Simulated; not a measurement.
# Screening in BaZrO3 (Pm-3m)

How strongly does BaZrO3 (Pm-3m) screen? Routes: perturbation theory, a sum over states and the RPA step of G0W0.

Method: linear response on PBE, plane waves, PAW.

## 1. The starting structure

It takes space group Pm-3m (No. 221, cubic). Conventional cell: a = 4.191 Å, b = 4.191 Å, c = 4.191 Å, α = 90.00°, β = 90.00°, γ = 90.00°. Nearest to Ba lie 12 O at 2.96 Å. Zr has 6 O at 2.10 Å nearest. O has 2 Zr at 2.10 Å and 4 Ba at 2.96 Å nearest. Farther neighbours and most contacts between anions are not listed.

The cell and positions come from the Crystallography Open Database and are kept as given unless a step says otherwise. Spin-orbit coupling is left out unless a step names it. The default PAW set here is soft_2. Its files were made with PBE.

## 2. Response to a homogeneous field

ε∞ sets how strongly the crystal screens. Perturbation theory gives it with local fields and without a sum over empty bands.

This step: dielectric response by perturbation theory, PBE, plane waves, PAW.

input.yaml reads:

```yaml
crystal:
  lattice:
    - [4.19134, 0.0, 0.0]
    - [0.0, 4.19134, 0.0]
    - [0.0, 0.0, 4.19134]
  atoms:
    - { symbol: Ba, position: [0.0, 0.0, 0.0] }
    - { symbol: Zr, position: [0.5, 0.5, 0.5] }
    - { symbol: O, position: [0.0, 0.5, 0.5] }
    - { symbol: O, position: [0.5, 0.0, 0.5] }
    - { symbol: O, position: [0.5, 0.5, 0.0] }
kpoints:
  mp_grid: { grid: [6, 6, 6] }
hamiltonian:
  xc: pbe
scf:
  occupations: { method: fixed }
dielectric: {}
```

On the command line:

```sh
$ dft run input.yaml --threads 3 --pin off --max-ram 64512MiB --backend cuda --events-out ev --progress --plain --runs-dir out --devices 1 --max-vram 24GiB  # rebuilt from the run's record
```

Numbers of over 12 decimals in the logs are rounded to 6 here.

What it wrote:

```text
GPUs: using 1 of 1 available (devices: 1).
Engine: dft, x86_64-unknown-linux-gnu
Pseudopotentials: kind: paw
Pseudopotential: Ba, paw, valence charge 10, recommended cutoff 420 eV (normal), Ba.paw
Pseudopotential: Zr, paw, valence charge 12, recommended cutoff 420 eV (normal), Zr.paw
Pseudopotential: O, paw, valence charge 6, recommended cutoff 420 eV (normal), O.paw
Functional definition: PBE
  parameter kappa = 0.804
  parameter beta = 0.066725
  exchange = pbe_x(kappa = kappa, mu = beta*pi^2/3)
  correlation = pbe_c(beta = beta)
device memory: the entry about to start is reckoned to put 1.5 GiB on a device that reports 68.6 GiB free (of which the cap on the GPU budget leaves the run 24.0 GiB)
GPU FFT provider: cuFFT
GPU libraries: cuBLAS 13.8.2, cuFFT 12.4.0, cuSOLVER 12.3.4
Crystal: 5 atoms, lattice volume = 73.631 Å³
Basis set: ecut = 420 eV, 1419 PW (Γ), exchange–correlation on 60×60×60 points (8 copies of the dense FFT grid, shifted against one another)
Bands: 25, of which v1, the nominal top of the filled ones, is band 20 counted from 1 (19 counted from 0)
Symmetry: 48 space group operations
k-points: 40 of 216 (irreducible under 8 space group operations, time reversal used)
Non-local potential: Ba, projectors of the file, l = 0: 3, l = 1: 2, l = 2: 2, l = 3: 2
Non-local potential: Zr, projectors of the file, l = 0: 3, l = 1: 2, l = 2: 2, l = 3: 2
Non-local potential: O, projectors of the file, l = 0: 2, l = 1: 2, l = 2: 1
PAW form: soft (Blöchl's): semilocal exchange-correlation on the pseudo side does not see the compensation charge
PAW one-centre angular grid: Ba, 194 points (default); XC on 64 Gauss nodes
PAW one-centre angular grid: Zr, 590 points (default); XC on 64 Gauss nodes
PAW one-centre angular grid: O, 110 points (default); XC on 64 Gauss nodes
Initial density: superposition of atomic densities (neutral atoms: chi_scale 0, normalization atom), corrected by the library's trained network
Initial wavefunctions: pseudopotential atomic-orbital guess
GPU buffer pool allocated for 27000 grid points (all kernels)
GPU transforms: local potential and band sums: pruned to the plane-wave sphere, on 30×30×30
Functional: x = pbe(κ = 0.804, μ = 0.219515), c = pbe(β = 0.066725)
SCF iter   1: F=—  HF=-11844.670408 eV  |F-HF|=—  |Δ(HF+E_count)|=         —  Δρ=8.36e-4  dr2=2.19e-4  ethr=1.77e-3  ⟨swp⟩=4.1  Hψ=4365  notcnv=0  defer=86
preconditioner: auto → Resta (q_TF=auto, 2.464 Å⁻¹)  ε∞=3.7  [insulator: Δε(μ)=3.227 eV  Ē_g=16.140 eV  n_scr=18 (ndim 8)  ℏωp=26.7 eV  f_vac=0.000  ε∞_Penn≈3.7]
SCF iter   2: F=—  HF=-11844.670567 eV  |F-HF|=—  |Δ(HF+E_count)|=   1.59e-4  Δρ=3.98e-4  dr2=3.95e-5  ethr=5.48e-7  ⟨swp⟩=2.6  Hψ=2317  notcnv=0  defer=112
SCF iter   3: F=—  HF=-11844.670698 eV  |F-HF|=—  |Δ(HF+E_count)|=   1.30e-4  Δρ=1.65e-4  dr2=1.30e-5  ethr=9.88e-8  ⟨swp⟩=2.0  Hψ=1615  notcnv=0  defer=104
SCF iter   4: F=—  HF=-11844.670694 eV  |F-HF|=—  |Δ(HF+E_count)|=   3.45e-6  Δρ=8.62e-5  dr2=3.72e-6  ethr=3.25e-8  ⟨swp⟩=2.0  Hψ=1560  notcnv=0  defer=70
SCF iter   5: F=—  HF=-11844.670693 eV  |F-HF|=—  |Δ(HF+E_count)|=   1.23e-6  Δρ=2.04e-5  dr2=1.72e-7  ethr=9.30e-9  ⟨swp⟩=2.0  Hψ=1328  notcnv=0  defer=57
SCF iter   6: F=—  HF=-11844.670693 eV  |F-HF|=—  |Δ(HF+E_count)|=   7.93e-8  Δρ=3.70e-6  dr2=5.94e-9  ethr=4.31e-10  ⟨swp⟩=2.3  Hψ=1749  notcnv=0  defer=57
SCF iter   7: F=—  HF=-11844.670693 eV  |F-HF|=—  |Δ(HF+E_count)|=   3.93e-9  Δρ=9.66e-7  dr2=7.71e-10  ethr=1.49e-11  ⟨swp⟩=2.1  Hψ=1487  notcnv=0  defer=57
SCF iter   8: F=-11844.670693 eV  HF=-11844.670693 eV  |F-HF|=2.91e-11  |Δ(HF+E_count)|=  7.64e-11  Δρ=2.17e-7  dr2=3.90e-11  ethr=1.00e-12  ⟨swp⟩=8.5  Hψ=5015  notcnv=0
SCF 1 converged in 8 iterations: F = -11844.670693 eV  dr2 = 3.90e-11
  greatest PAW one-centre occupation: 0.995 electrons in one spin orbital (limit 2), on the Zr atom at site 1 (counted from 0), in its partial waves of l = 0
the response reads at least the filled bands of the reference SCF and the lowest empty band at each k-point, and that SCF's band table does not vouch for those bands. The notice of the band table in this run's record says why
device memory: the entry about to start is reckoned to put 0.1 GiB on a device that reports 67.1 GiB free (of which the cap on the GPU budget leaves the run 24.0 GiB)
device memory: the entry about to start is reckoned to put 1.0 GiB on a device that reports 67.0 GiB free (of which the cap on the GPU budget leaves the run 24.0 GiB)
DFPT response loops at Γ: preconditioner auto → none (the input reference at scf.mixing.eps_inf says where Resta's filter doesn't serve); β = 0.50; Broyden in place of MSR1
── the response to a field inside a basis, on 6×6×6 k-points: an SCF that follows is theirs, and a resumed run solves both again ──
device memory: the entry about to start is reckoned to put 0.2 GiB on a device that reports 68.3 GiB free (of which the cap on the GPU budget leaves the run 24.0 GiB)
GPU FFT provider: cuFFT
GPU libraries: cuBLAS 13.8.2, cuFFT 12.4.0, cuSOLVER 12.3.4
Bands: 21, of which v1, the nominal top of the filled ones, is band 20 counted from 1 (19 counted from 0)
k-points: 10 of 216
Initial density: handed on by an earlier stage of this run
Initial wavefunctions: pseudopotential atomic-orbital guess (no wavefunctions were taken with the density)
GPU buffer pool allocated for 27000 grid points (all kernels)
GPU transforms: band sums: pruned to the plane-wave sphere, on 30×30×30
Eigensolver: Dense (10 Hₖ)
SCF iter   1: F=—  HF=-11844.669489 eV  |F-HF|=—  |Δ(HF+E_count)|=         —  Δρ=4.38e-4  dr2=2.51e-5  ethr=1.00e-1
preconditioner: auto → Resta (q_TF=auto, 2.464 Å⁻¹)  ε∞=4.1  [insulator: Δε(μ)=3.618 eV  Ē_g=15.065 eV  n_scr=18 (ndim 8)  ℏωp=26.7 eV  f_vac=0.000  ε∞_Penn≈4.1]
SCF iter   2: F=—  HF=-11844.669494 eV  |F-HF|=—  |Δ(HF+E_count)|=   4.74e-6  Δρ=1.97e-4  dr2=9.64e-6  ethr=6.28e-8
SCF iter   3: F=—  HF=-11844.669496 eV  |F-HF|=—  |Δ(HF+E_count)|=   2.07e-6  Δρ=9.35e-5  dr2=1.02e-6  ethr=2.41e-8
SCF iter   4: F=-11844.669496 eV  HF=-11844.669496 eV  |F-HF|=3.13e-9  |Δ(HF+E_count)|=   6.74e-7  Δρ=4.34e-6  dr2=1.21e-8  ethr=2.54e-9
SCF 1 converged in 4 iterations: F = -11844.669496 eV  dr2 = 1.21e-8
device memory: the entry about to start is reckoned to put 0.1 GiB on a device that reports 68.2 GiB free (of which the cap on the GPU budget leaves the run 24.0 GiB)
device memory: the entry about to start is reckoned to put 1.3 GiB on a device that reports 68.1 GiB free (of which the cap on the GPU budget leaves the run 23.9 GiB)
DFPT response loops at Γ: mixed as the last ones told, above
SCF converged after 8 iterations
Free energy (F): -11844.670693 eV
Harris-Foulkes:  -11844.670693 eV  (|F-HF|=2.91e-11)
Internal energy: -11844.670693 eV  (E = F + TS)
E sigma→0 (E₀):  -11844.670693 eV
Fermi energy:    9.830157 eV
--- Per-component energies (eV) ---
  E_band       = -90.944118
  E_kinetic    = 1034.033221
  E_local      = -1940.227591  (includes V_loc(G=0)·N_el)
  E_nonlocal   = 275.968692
  E_hartree    = 688.072619
  E_xc         = -556.324497
  E_vxc        = -615.812691  (∫ρ·V_xc dr)
  E_paw        = -8652.423511  (= ΣΔE_a)
  E_vpaw       = -221.058165  (= ΣTr[D̂ρ^β])
  E_aug_tail   = 0.007365  (compensation charges beyond the density's cutoff)
  E_ewald      = -2693.776990
  E_smearing   = -0.000000  (= −TS)
  E_closure    = -0.000000  (closes the sum)
  Σ components = -11844.670693   (vs F -11844.670693, Δ=0.00e0)
--- Band table (eV; the first three rows and the last of 40) ---
  k-point 0: bands = [... 16 lower, 8.8320, 9.6343, 9.6343, 9.6343, 13.0704, 13.0704, 13.0704, 14.5806, ... 1 higher]
  k-point 1: bands = [... 16 lower, 8.6511, 8.9892, 9.5482, 9.5482, 13.1518, 13.6670, 13.6670, 14.9942, ... 1 higher]
  k-point 2: bands = [... 16 lower, 8.3048, 8.3346, 9.4411, 9.4411, 13.3338, 14.8665, 14.8665, 15.8603, ... 1 higher]
  k-point 39: bands = [... 16 lower, 7.3381, 9.8302, 9.8302, 9.8302, 15.9004, 15.9004, 15.9004, 16.8293, ... 1 higher]
--- Dielectric response (ions clamped): 3 representative field directions + reference, inside a basis on a mesh of 216 k-points (Σ response iterations 15) ---
  ε∞ (high-frequency dielectric tensor):
        4.863047     0.000000     0.000000
        0.000000     4.863047     0.000000
        0.000000     0.000000     4.863047
  Born effective charges Z* (e; rows j = field, columns β = displacement):
    site 0:
         2.75291   -0.00000   -0.00000
        -0.00000    2.75291    0.00000
         0.00000    0.00000    2.75291
    site 1:
         6.10398   -0.00000   -0.00000
        -0.00000    6.10398    0.00000
         0.00000    0.00000    6.10398
    site 2:
        -4.82418    0.00000   -0.00000
         0.00000   -2.01635    0.00000
         0.00000    0.00000   -2.01635
    site 3:
        -2.01635   -0.00000   -0.00000
        -0.00000   -4.82418   -0.00000
         0.00000   -0.00000   -2.01635
    site 4:
        -2.01635    0.00000    0.00000
        -0.00000   -2.01635    0.00000
         0.00000    0.00000   -4.82418
  Z* charge neutrality: 1.096e-2 e pre-enforcement
  solved inside a basis spanned on kpoints, on 6×6×6 k-points, its susceptibility summed on 10×10×10: ε∞ is read to err by 1.6e-2, Z* by 3.4e-2 e (field_mesh: kpoints solves on kpoints); Z* is corrected for what the basis lacks
```

Run time: 20 s. Hardware: 1 × NVIDIA H100 80GB HBM3 (shared by 3 runs) with 3 threads of AMD EPYC 7R13 (Zen 3), shared host; peak memory 1.3 GiB; 35 s of CPU time.

The column dr2 measures how far the density is from self-consistency, as an energy; F and HF (Harris–Foulkes) agree once it is small.

Numbers from this step:

```yaml
stated_error_of_eps_infinity: 0.016
```

One over ε∞ averages 0.21, somewhat under the quarter of exact exchange in PBE0.

High-frequency dielectric tensor:

```
4.86 0.00 0.00
0.00 4.86 0.00
0.00 0.00 4.86
```

Born effective charge (e), principal values of the symmetric part by kind of site:

```
atom  atoms with these values    low  middle   high   mean
 Ba1                        1   2.75    2.75   2.75   2.75
 Zr2                        1   6.10    6.10   6.10   6.10
  O3                        3  -4.82   -2.02  -2.02  -2.95
```

In full for O3:

```
-4.82  0.00  0.00
 0.00 -2.02  0.00
 0.00  0.00 -2.02
```

## 3. Independent-particle spectrum

The independent-particle spectrum shows where the oscillator strength lies, before excitons and local fields.

This step: independent-particle optics on PBE, plane waves, PAW.

input.yaml: that of step 2 with these lines changed.

```diff
@@ -17,2 +17,4 @@
   occupations: { method: fixed }
-dielectric: {}
+  n_extra_bands: 50
+output:
+  optics: { e_range: [0, 25], de: 0.1, sigma: 0.2 }
```

What it wrote:

```text
[...]
GPUs: using 1 of 1 available (devices: 1).
[...]
GPU FFT provider: cuFFT
GPU libraries: cuBLAS 13.8.2, cuFFT 12.4.0, cuSOLVER 12.3.4
Crystal: 5 atoms, lattice volume = 73.631 Å³
Basis set: ecut = 420 eV, 1419 PW (Γ)
Bands: 70, of which v1, the nominal top of the filled ones, is band 20 counted from 1 (19 counted from 0)
Symmetry: 48 space group operations
[...]
k-points: 20 of 216
[...]
GPU buffer pool allocated for 27000 grid points (all kernels)
[...]
SCF iter   1: F=—  HF=-11844.670732 eV  |F-HF|=—  |Δ(HF+E_count)|=         —  Δρ=8.82e-4  dr2=2.75e-4  ethr=1.77e-3  ⟨swp⟩=4.3  Hψ=5092  notcnv=0  defer=934
[...]
SCF iter   8: F=-11844.670624 eV  HF=-11844.670624 eV  |F-HF|=1.82e-12  |Δ(HF+E_count)|=  1.27e-11  Δρ=5.91e-8  dr2=2.42e-12  ethr=1.00e-12  ⟨swp⟩=13.4  Hψ=11536  notcnv=0
SCF 1 converged in 8 iterations: F = -11844.670624 eV  dr2 = 2.42e-12
[...]
Optics k sum: 0 of 20 k-points
Optics k sum: 1 of 20 k-points
[...]
Optics k sum: 20 of 20 k-points
[...]
SCF converged after 8 iterations
Free energy (F): -11844.670624 eV
[...]
Internal energy: -11844.670624 eV  (E = F + TS)
E sigma→0 (E₀):  -11844.670624 eV
Fermi energy:    9.830161 eV
[...]
--- Band table (eV; the first three rows and the last of 20) ---
  k-point 0: bands = [... 16 lower, 8.8320, 9.6345, 9.6345, 9.6345, 13.0704, 13.0704, 13.0704, 14.5806, ... 46 higher]
  k-point 1: bands = [... 16 lower, 8.6511, 8.9893, 9.5484, 9.5484, 13.1518, 13.6670, 13.6670, 14.9943, ... 46 higher]
  k-point 2: bands = [... 16 lower, 8.3048, 8.3346, 9.4414, 9.4414, 13.3338, 14.8665, 14.8665, 15.8604, ... 46 higher]
  k-point 19: bands = [... 16 lower, 7.3381, 9.8302, 9.8302, 9.8302, 15.9004, 15.9004, 15.9004, 16.8293, ... 46 higher]
```

Run time: 30 s. Hardware: 1 × NVIDIA H100 80GB HBM3 (shared by 3 runs) with 3 threads; peak memory 1.4 GiB; 64 s of CPU time.

This step gave:

* ε∞ without local fields (xx, yy, zz): 4.986, 4.986, 4.986
* electrons in the f-sum (xx, yy, zz): 30.82, 30.82, 30.82
* bands in the explicit sum (the static value is completed to all bands): 70

The sum gives ε∞ = 4.99 without local fields.

The ε₂, xx=yy=zz has structure finer than the step of the table below, so its rows give means over 1 eV, whole bins alone (the curve runs from 0 to 25 eV). Peaks (eV: height): 6.3: 8.51, 8.0: 7.46, 9.4: 6.89, 19.0: 4.10.

Independent particles, no local fields, Gaussian width 0.2 eV. The ε₂, xx=yy=zz by photon energy; means over each step:

```
photon energy (eV)  ε₂, xx=yy=zz
                 2             0
                 3        0.0210
                 4          1.06
                 5          3.62
                 6          6.64
                 7          3.54
                 8          5.84
                 9          5.37
                10          5.55
                11          2.78
                12          1.41
                13         0.930
                14         0.893
                15         0.745
                16          1.86
                17          2.86
                18          3.64
                19          3.34
                20          1.42
                21          1.58
                22          1.02
                23         0.642
                24         0.495
```

(Continued in part 2 of 2.)

[Paths, hosts, dates, memory and timing lines, banners, echoed tables and standing remarks are left out of the program output.]

[Logs are printed without paths, hosts, clocks, repeated set-up lines and the standing remarks that a program may print on its own settings, such as how far it seeks lower states.]

[Runs of the session that timed out or met a known fault of the program may be left out.]

[Cells called generated may have been cut or substituted from an entry of the Crystallography Open Database or the Materials Project.]

[Hosts, paths, dates, database ids (printed as entryN), source tags and the programs' standing remarks are cut or masked in the printed files.]
